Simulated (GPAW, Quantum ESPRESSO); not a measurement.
The O K edge of atom 5 in Sr2GaSbO6 (Fm-3m), with 1 Sb at 1.99 Å and 1 Ga at 2.00 Å (linear, site symmetry 4mm), was computed in 2 ways: excited-electron core hole (neutral cell) and no core hole. Program and functional: Quantum ESPRESSO XSpectra, LDA, Lorentzian half width 0.3 eV up to 4 eV, rising linearly to 2.5 eV at 25 eV; cells of 10 atoms.

Each run is counted from its own lowest empty level or Fermi level and scaled to a mean of 1 over its first 20 eV.

```
E (eV)  run 1  run 2
  -2.0   0.06   0.02
  -1.5   0.07   0.02
  -1.0   0.11   0.03
  -0.5   0.23   0.03
   0.0   0.73   0.04
   0.5   0.84   0.07
   1.0   0.59   0.10
   1.5   0.71   0.17
   2.0   1.18   0.22
   2.5   1.66   0.37
   3.0   2.01   0.48
   3.5   2.10   0.75
   4.0   2.01   0.75
   4.5   1.54   0.49
   5.0   1.42   0.68
   5.5   1.45   0.88
   6.0   1.65   1.07
   6.5   1.70   1.33
   7.0   1.35   1.56
   7.5   1.18   1.82
   8.0   1.28   1.92
   8.5   1.39   1.83
   9.0   1.34   1.79
   9.5   1.20   1.82
  10.0   1.05   1.75
  10.5   0.89   1.56
  11.0   0.72   1.50
  11.5   0.59   1.56
  12.0   0.52   1.61
  12.5   0.49   1.59
  13.0   0.49   1.51
  13.5   0.50   1.37
  14.0   0.52   1.20
  14.5   0.55   1.01
  15.0   0.59   0.86
  15.5   0.63   0.75
  16.0   0.65   0.69
  16.5   0.67   0.66
  17.0   0.67   0.64
  17.5   0.66   0.64
  18.0   0.65   0.65
  18.5   0.63   0.67
  19.0   0.61   0.69
  19.5   0.59   0.71
  20.0   0.58   0.71
  20.5   0.57   0.72
  21.0   0.58   0.71
  21.5   0.58   0.69
  22.0   0.59   0.67
  22.5   0.60   0.65
  23.0   0.60   0.64
  23.5   0.61   0.63
  24.0   0.62   0.62
  24.5   0.64   0.62
  25.0   0.66   0.62
  25.5   0.68   0.61
  26.0   0.70   0.61
  26.5   0.72   0.61
  27.0   0.74   0.61
  27.5   0.76   0.61
  28.0   0.77   0.61
  28.5   0.79   0.62
  29.0   0.80   0.63
  29.5   0.80   0.64
  30.0   0.80   0.66
  30.5   0.78   0.68
  31.0   0.76   0.70
  31.5   0.73   0.73
  32.0   0.69   0.76
```

Q: Which run is which?

Run 1: excited-electron core hole (neutral cell) (area from −2 to 6 eV 8.7, main maxima 0.3 eV (0.94), 3.8 eV (2.17), 6.3 eV (1.78) and 8.6 eV (1.39)). Run 2: no core hole (area from −2 to 6 eV 2.8, main maxima 3.9 eV (0.80), 7.9 eV (1.92), 9.6 eV (1.82) and 12.2 eV (1.61)). With each curve scaled to its own mean, the area from −2 to 6 eV with the hole is 8.7 against 2.8, and the centre of weight from −1 to 20 eV moves by -2.6 eV: the hole pulls the absorber's empty states down.

Wall times in the study that this comes from, which may hold more runs than are used here (LDA, Sr2GaSbO6, 10 atoms, cutoff 50 Ry), on shared hosts:

| program | run | k-mesh | core hole | hardware | wall time |
| --- | --- | --- | --- | --- | --- |
| Quantum ESPRESSO's pw.x | SCF | 6×6×6 | – | 4 MPI ranks of Arm Neoverse V1 | 99 s |
| Quantum ESPRESSO's xspectra.x | a stored spectrum broadened anew | 7×7×7 | – | 1 thread of Arm Neoverse V1 | 8.7 s |
| Quantum ESPRESSO's pw.x | SCF | 6×6×6 | XCH | 4 MPI ranks of Arm Neoverse V1 | 72 s |
| Quantum ESPRESSO's xspectra.x | a stored spectrum broadened anew | 7×7×7 | XCH | 1 thread of Arm Neoverse V1 | 8.4 s |

Each time is that of one step. Some steps read the files of earlier runs, which need not all be listed here.

[Banner, clock and machine lines of the logs are left out without a mark of their own.]

[Logs are printed without paths, hosts, clocks, repeated set-up lines and the standing remarks that a program may print on its own settings, such as how far it seeks lower states.]

[Hosts, paths, dates, database ids (printed as entryN), source tags and the programs' standing remarks are cut or masked in the printed files.]

[Lists of maxima count a maximum above −3 eV only where it reaches 4 % of the highest in the window and stands out from its surroundings by 2 % of it (1.5 % where it reaches 55 %); shoulders and weaker maxima are passed over, and of the rest the first, up to two pre-edge ones and the few strongest are named.]

[This study's Quantum ESPRESSO runs used version 7.5.]
